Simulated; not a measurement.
## Aqueous N(CH3)4+ and triflate, 2.8 mol of salt per kg of water at 300 K (85 atoms): a short ab initio trajectory

How do the atoms of aqueous N(CH3)4+ and triflate, 2.8 mol of salt per kg of water at 300 K (85 atoms) move, and what local order do they keep?

Method: Kohn-Sham DFT, RPBE+D4, PAW (set soft_2), plane waves.

### 1. Set-up

The cell holds 85 atoms: 5 C, 1 N, 52 H, 23 O, 1 S and 3 F. Its edges and angles: a = 9.548 Å, b = 9.548 Å, c = 9.548 Å, α = 90.0°, β = 90.0°, γ = 90.0°. 20 H2O, 1 N(CH3)4+, 1 triflate placed at random, at 1.11 g/cm³; overlaps pushed apart, then 10 ps at 420 K with MMFF94 bonds, angles, torsions, charges and radii (Halgren, J. Comput. Chem. 17, 490 (1996)) in harmonic and 12-6 forms; SPC/E water (Berendsen, Grigera and Straatsma, J. Phys. Chem. 91, 6269 (1987)). Snapshot after 20 ps at 300 K and fixed volume.

Limits known from the start: The network of contacts between molecules at the start is that of the classical potential that made the cell. The density was typed from a rule of thumb and may lie off the real one at this temperature. Sampling is at Γ alone, for a cell whose shortest periodic width is 10 Å.

### 2. Single point at the start

The forces at the start show how far the geometry lies from a minimum of this functional.

File input.yaml:

```yaml
crystal:
  lattice:
    - [9.54848, 0.0, 0.0]
    - [0.0, 9.54848, 0.0]
    - [0.0, 0.0, 9.54848]
  atoms:
    - { symbol: C, position: [0.47267, 0.71626, 0.41516] }
    - { symbol: "N", position: [0.53159, 0.69422, 0.5592] }
    - { symbol: C, position: [0.56577, 0.54428, 0.57309] }
    - { symbol: C, position: [0.41639, 0.7233, 0.66362] }
    - { symbol: C, position: [0.66448, 0.78146, 0.59118] }
    - { symbol: H, position: [0.40486, 0.62466, 0.39225] }
    - { symbol: H, position: [0.42678, 0.81959, 0.41012] }
    - { symbol: H, position: [0.5562, 0.71412, 0.33942] }
    - { symbol: H, position: [0.47085, 0.4773, 0.58105] }
    - { symbol: H, position: [0.62814, 0.50696, 0.48472] }
    - { symbol: H, position: [0.62718, 0.52692, 0.6716] }
    - { symbol: H, position: [0.33366, 0.64258, 0.64147] }
    - { symbol: H, position: [0.38667, 0.83741, 0.65123] }
    - { symbol: H, position: [0.45673, 0.70769, 0.76962] }
    - { symbol: H, position: [0.6457, 0.8943, 0.57437] }
    - { symbol: H, position: [0.73867, 0.7263, 0.52533] }
    - { symbol: H, position: [0.69736, 0.76724, 0.69705] }
    - { symbol: O, position: [0.34824, 0.89147, 0.04894] }
    - { symbol: S, position: [0.2061, 0.86497, 0.09049] }
    - { symbol: O, position: [0.11419, 0.98223, 0.058] }
    - { symbol: O, position: [0.20514, 0.83238, 0.23982] }
    - { symbol: C, position: [0.13734, 0.72034, 0.99064] }
    - { symbol: F, position: [0.15929, 0.59157, 0.05571] }
    - { symbol: F, position: [0.00066, 0.72224, 0.96319] }
    - { symbol: F, position: [0.19553, 0.70878, 0.86054] }
    - { symbol: O, position: [0.54767, 0.96242, 0.887] }
    - { symbol: H, position: [0.47909, 0.94043, 0.96304] }
    - { symbol: H, position: [0.64234, 0.97825, 0.92889] }
    - { symbol: O, position: [0.46954, 0.26319, 0.3999] }
    - { symbol: H, position: [0.49679, 0.18212, 0.33946] }
    - { symbol: H, position: [0.49441, 0.24241, 0.49948] }
    - { symbol: O, position: [0.82016, 0.41313, 0.10562] }
    - { symbol: H, position: [0.72088, 0.37981, 0.10532] }
    - { symbol: H, position: [0.87791, 0.35022, 0.16625] }
    - { symbol: O, position: [0.9778, 0.00219, 0.57726] }
    - { symbol: H, position: [0.08002, 0.02055, 0.5638] }
    - { symbol: H, position: [0.9647, 0.9078, 0.62068] }
    - { symbol: O, position: [0.86535, 0.64721, 0.23877] }
    - { symbol: H, position: [0.8603, 0.55764, 0.18474] }
    - { symbol: H, position: [0.93568, 0.63761, 0.31577] }
    - { symbol: O, position: [0.86647, 0.06617, 0.98608] }
    - { symbol: H, position: [0.86477, 0.15925, 0.93811] }
    - { symbol: H, position: [0.96569, 0.03488, 0.99806] }
    - { symbol: O, position: [0.10453, 0.65005, 0.39317] }
    - { symbol: H, position: [0.15546, 0.5596, 0.37928] }
    - { symbol: H, position: [0.1492, 0.72459, 0.33472] }
    - { symbol: O, position: [0.21122, 0.38881, 0.33024] }
    - { symbol: H, position: [0.13567, 0.32094, 0.30466] }
    - { symbol: H, position: [0.29901, 0.3364, 0.3529] }
    - { symbol: O, position: [0.50491, 0.03959, 0.23558] }
    - { symbol: H, position: [0.42678, 0.02917, 0.16661] }
    - { symbol: H, position: [0.58415, 0.97678, 0.20831] }
    - { symbol: O, position: [0.99098, 0.20625, 0.23714] }
    - { symbol: H, position: [0.0342, 0.12076, 0.19481] }
    - { symbol: H, position: [0.91103, 0.17814, 0.29866] }
    - { symbol: O, position: [0.55731, 0.20061, 0.65814] }
    - { symbol: H, position: [0.51174, 0.27571, 0.71515] }
    - { symbol: H, position: [0.55496, 0.11029, 0.7111] }
    - { symbol: O, position: [0.86426, 0.50412, 0.79664] }
    - { symbol: H, position: [0.86055, 0.40766, 0.75602] }
    - { symbol: H, position: [0.84883, 0.49903, 0.9001] }
    - { symbol: O, position: [0.55311, 0.33692, 0.134] }
    - { symbol: H, position: [0.48324, 0.30144, 0.06452] }
    - { symbol: H, position: [0.5144, 0.32669, 0.23077] }
    - { symbol: O, position: [0.43234, 0.3847, 0.82907] }
    - { symbol: H, position: [0.36726, 0.31822, 0.87716] }
    - { symbol: H, position: [0.44041, 0.47258, 0.88546] }
    - { symbol: O, position: [0.27315, 0.20557, 0.00256] }
    - { symbol: H, position: [0.23016, 0.11837, 0.96363] }
    - { symbol: H, position: [0.22061, 0.23517, 0.08818] }
    - { symbol: O, position: [0.74427, 0.89378, 0.16533] }
    - { symbol: H, position: [0.80558, 0.81098, 0.18412] }
    - { symbol: H, position: [0.80012, 0.96847, 0.11768] }
    - { symbol: O, position: [0.83936, 0.22671, 0.67838] }
    - { symbol: H, position: [0.73982, 0.22926, 0.64592] }
    - { symbol: H, position: [0.88488, 0.13867, 0.64453] }
    - { symbol: O, position: [0.23988, 0.02486, 0.42252] }
    - { symbol: H, position: [0.222, 0.94628, 0.35565] }
    - { symbol: H, position: [0.32857, 0.07382, 0.39595] }
    - { symbol: O, position: [0.48117, 0.63511, 0.03555] }
    - { symbol: H, position: [0.45391, 0.73602, 0.02897] }
    - { symbol: H, position: [0.5756, 0.6273, 0.08016] }
    - { symbol: O, position: [0.98717, 0.74097, 0.66602] }
    - { symbol: H, position: [0.95242, 0.6512, 0.70726] }
    - { symbol: H, position: [0.02479, 0.723, 0.56995] }
kpoints:
  mp_grid: { grid: [1, 1, 1] }
hamiltonian:
  xc: rpbe
  dispersion: d4
scf:
  occupations: { method: fixed }
output:
  forces: true
```

Launch:

```bash
$ dft run input.yaml --threads 4 --pin off --max-ram 8192MiB --backend cpu --events-out ev --progress --plain --runs-dir out
```

Numbers of over 12 decimals in the logs are rounded to 6 here.

Output:

```text
Engine: dft, aarch64-unknown-linux-gnu
Pseudopotentials: kind: paw
Pseudopotential: C, paw, valence charge 4, recommended cutoff 420 eV (normal), C.paw
Pseudopotential: N, paw, valence charge 5, recommended cutoff 420 eV (normal), N.paw
Pseudopotential: H, paw, valence charge 1, recommended cutoff 420 eV (normal), H.paw
Pseudopotential: O, paw, valence charge 6, recommended cutoff 420 eV (normal), O.paw
Pseudopotential: S, paw, valence charge 6, recommended cutoff 420 eV (normal), S.paw
Pseudopotential: F, paw, valence charge 7, recommended cutoff 420 eV (normal), F.paw
Functional definition: RPBE
  parameter kappa = 0.804
  parameter beta = 0.066725
  exchange = rpbe_x(kappa = kappa, mu = beta*pi^2/3)
  correlation = pbe_c(beta = beta)
Crystal: 85 atoms, lattice volume = 870.568 Å³
Basis set: ecut = 420 eV, 17071 PW (Γ), exchange–correlation on 128×128×128 points (8 copies of the dense FFT grid, shifted against one another)
Bands: 206, of which v1, the nominal top of the filled ones, is band 121 counted from 1 (120 counted from 0)
Symmetry: 1 space group operations
Space group: P1 (ITA 1), of the structure as read, at distance tolerance 9.5e-5 Å
k-points: 1
Non-local potential: C, projectors of the file, l = 0: 2, l = 1: 2, l = 2: 1
Non-local potential: N, projectors of the file, l = 0: 2, l = 1: 2, l = 2: 1
Non-local potential: H, projectors of the file, l = 0: 2, l = 1: 1
Non-local potential: O, projectors of the file, l = 0: 2, l = 1: 2, l = 2: 1
Non-local potential: S, projectors of the file, l = 0: 2, l = 1: 2, l = 2: 2
Non-local potential: F, projectors of the file, l = 0: 2, l = 1: 2, l = 2: 1
PAW form: soft (Blöchl's): semilocal exchange-correlation on the pseudo side does not see the compensation charge
PAW frozen core: C, regenerated for the run's functional, and the local potential with it (the file was generated under x = pbe(κ = 0.804, μ = 0.219515), c = pbe(β = 0.066725))
PAW frozen core: N, regenerated for the run's functional, and the local potential with it (the file was generated under x = pbe(κ = 0.804, μ = 0.219515), c = pbe(β = 0.066725))
PAW frozen core: O, regenerated for the run's functional, and the local potential with it (the file was generated under x = pbe(κ = 0.804, μ = 0.219515), c = pbe(β = 0.066725))
PAW frozen core: S, regenerated for the run's functional, and the local potential with it (the file was generated under x = pbe(κ = 0.804, μ = 0.219515), c = pbe(β = 0.066725))
PAW frozen core: F, regenerated for the run's functional, and the local potential with it (the file was generated under x = pbe(κ = 0.804, μ = 0.219515), c = pbe(β = 0.066725))
PAW one-centre angular grid: C, 110 points (default); XC on 64 Gauss nodes
PAW one-centre angular grid: N, 110 points (default); XC on 64 Gauss nodes
PAW one-centre angular grid: H, 110 points (default); XC on 64 Gauss nodes
PAW one-centre angular grid: O, 110 points (default); XC on 64 Gauss nodes
PAW one-centre angular grid: S, 110 points (default); XC on 64 Gauss nodes
PAW one-centre angular grid: F, 110 points (default); XC on 64 Gauss nodes
Initial density: superposition of atomic densities (neutral atoms: chi_scale 0, normalization atom), corrected by the library's trained network
Initial wavefunctions: pseudopotential atomic-orbital guess
Functional: x = rpbe, c = pbe(β = 0.066725)
SCF iter   1: F=—  HF=-18919.492697 eV  |F-HF|=—  |Δ(HF+E_count)|=         —  Δρ=5.91e-3  dr2=3.22e-1  ethr=1.77e-3  ⟨swp⟩=5.0  Hψ=723  notcnv=0  defer=82
preconditioner: auto → Resta (q_TF=auto, 2.204 Å⁻¹)  ε∞=2.2  [insulator: Δε(μ)=4.700 eV  Ē_g=17.371 eV  n_scr=170 (ndim 8)  ℏωp=19.3 eV  f_vac=0.275  ε∞_Penn≈2.2]
SCF iter   2: F=—  HF=-18919.389844 eV  |F-HF|=—  |Δ(HF+E_count)|=   1.03e-1  Δρ=3.07e-3  dr2=6.51e-2  ethr=1.33e-4  ⟨swp⟩=3.0  Hψ=304  notcnv=0  defer=83
SCF iter   3: F=—  HF=-18919.369963 eV  |F-HF|=—  |Δ(HF+E_count)|=   1.99e-2  Δρ=1.41e-3  dr2=1.75e-2  ethr=2.69e-5  ⟨swp⟩=3.0  Hψ=250  notcnv=0  defer=31
automatic band count: iteration 3 solves 154 bands in place of 206: the levels show a gap, and the empty bands left out lie too high to hold charge; the band table lists the bands solved (type scf.n_extra_bands for more)
SCF iter   4: F=—  HF=-18919.365649 eV  |F-HF|=—  |Δ(HF+E_count)|=   4.31e-3  Δρ=3.76e-4  dr2=1.40e-3  ethr=7.24e-6  ⟨swp⟩=3.0  Hψ=251  notcnv=0  defer=31
SCF iter   5: F=—  HF=-18919.365503 eV  |F-HF|=—  |Δ(HF+E_count)|=   1.45e-4  Δρ=1.74e-4  dr2=2.31e-4  ethr=5.78e-7  ⟨swp⟩=2.0  Hψ=282  notcnv=0  defer=31
SCF iter   6: F=—  HF=-18919.365486 eV  |F-HF|=—  |Δ(HF+E_count)|=   1.74e-5  Δρ=8.28e-5  dr2=5.00e-5  ethr=9.54e-8  ⟨swp⟩=2.0  Hψ=248  notcnv=0  defer=31
SCF iter   7: F=—  HF=-18919.366801 eV  |F-HF|=—  |Δ(HF+E_count)|=   1.32e-3  Δρ=1.99e-5  dr2=3.07e-6  ethr=2.07e-8  ⟨swp⟩=2.0  Hψ=251  notcnv=0  defer=30
SCF iter   8: F=—  HF=-18919.366801 eV  |F-HF|=—  |Δ(HF+E_count)|=   4.04e-7  Δρ=1.16e-5  dr2=1.02e-6  ethr=1.27e-9  ⟨swp⟩=3.0  Hψ=279  notcnv=0  defer=30
SCF iter   9: F=-18919.366800 eV  HF=-18919.366801 eV  |F-HF|=7.68e-8  |Δ(HF+E_count)|=   2.63e-7  Δρ=3.03e-6  dr2=7.67e-8  ethr=4.13e-11  ⟨swp⟩=4.0  Hψ=658  notcnv=0
SCF 1 converged in 9 iterations: F = -18919.366800 eV  dr2 = 7.67e-8
  greatest PAW one-centre occupation: 0.937 electrons in one spin orbital (limit 2), on the F atom at site 23 (counted from 0), in its partial waves of l = 0
SCF converged after 9 iterations
Free energy (F): -18919.366800 eV
Harris-Foulkes:  -18919.366801 eV  (|F-HF|=7.68e-8)
Internal energy: -18919.366800 eV  (E = F + TS)
E sigma→0 (E₀):  -18919.366800 eV
Fermi energy:    -1.511016 eV
--- Per-component energies (eV) ---
  E_band       = -2276.250988
  E_kinetic    = 6076.796503
  E_local      = -21319.525844  (includes V_loc(G=0)·N_el)
  E_nonlocal   = 1592.451937
  E_hartree    = 8002.961914
  E_xc         = -2803.960831
  E_vxc        = -3523.912579  (∫ρ·V_xc dr)
  E_paw        = -5547.063441  (= ΣΔE_a)
  E_vpaw       = -1107.987393  (= ΣTr[D̂ρ^β])
  E_aug_tail   = -0.000608  (compensation charges beyond the density's cutoff)
  E_ewald      = -4912.788544
  E_disp       = -7.559797  (pairwise vdW)
  E_core_change = -0.678088  (= ΣΔE_core)
  E_smearing   = -0.000000  (= −TS)
  E_closure    = 0.000000  (closes the sum)
  Σ components = -18919.366800   (vs F -18919.366800, Δ=0.00e0)
--- Forces (eV/Å), atoms counted from 1 ---
  atom   1  C      0.28832870    -0.41510467    -0.10459092
  atom   2  N     -0.36118300     0.33879865     0.85072670
  atom   3  C      0.78920170    -1.60593591     1.05623198
  atom   4  C     -0.41719916     0.52273294    -0.17172199
  atom   5  C     -0.94630575    -0.51850740    -1.05230996
  atom   6  H     -0.10042174     0.82545023     0.15661065
  atom   7  H     -0.54733044     0.07554054     0.01501082
  atom   8  H      0.67902867    -0.09209270    -0.22429613
  atom   9  H      0.28988548     0.76469226    -0.20568458
  atom  10  H      0.09097087     0.23207906    -0.11790248
  atom  11  H     -0.34033837     0.24821395    -0.65933405
  atom  12  H      0.29483667     1.14314039     0.16122630
  atom  13  H     -0.14107746    -1.26874997     0.06152535
  atom  14  H      0.12561240    -0.02319754    -0.13631947
[...]
atom  84  H      0.20332506     0.50218736    -0.45059777
  atom  85  H     -0.24405735    -0.57170464     0.89525040
  max |Σ_I F_I| component: 9.15e-5 eV/Å
```

The job ended after 5.3 s (4 threads of Arm Neoverse V2, shared host; peak memory 0.85 GiB; 19 s of CPU time).

Read from the output:

```
free energy            : -18919.3668 eV
free energy per atom   : -222.5808 eV/atom
SCF cycles             : 9
r.m.s. force component : 0.681 eV/Å
longest force          : 4.778 eV/Å
Fermi energy           : -1.511 eV
```

The r.m.s. force component of 0.68 eV/Å sets the starting point.

Neighbours are counted within 1.21 Å (H-O), 1.34 Å (H-C), 1.88 Å (O-S), 1.62 Å (C-F), 1.79 Å (C-N), 2.21 Å (C-S).

Length of the force by element and coordination:

```
element  coordination  atoms  mean length of the force (eV/Å)  spread  least   most
      C           all      5                             1.91    1.54  0.516   4.78
      F           all      3                             1.50  0.0989   1.40   1.63
      H           all     52                             1.00   0.388  0.187   1.70
      N           all      1                            0.984       0  0.984  0.984
      O           all     23                            0.761   0.252  0.320   1.56
      O             1      3                             1.06   0.379  0.640   1.56
      O             2     20                            0.716   0.189  0.320   1.15
      S           all      1                             2.36       0   2.36   2.36
```

[end of part 1 of 2]

[Logs are printed without paths, hosts, clocks, repeated set-up lines and the standing remarks that a program may print on its own settings, such as how far it seeks lower states.]

[Hosts, paths, dates, database ids (printed as entryN), source tags and the programs' standing remarks are cut or masked in the printed files.]

[The MMFF94 radii named for the starting cell were scaled by 0.96; in molecules described by MMFF94, hydrogen bound to N, O or S took a small fixed 12-6 site in their place.]
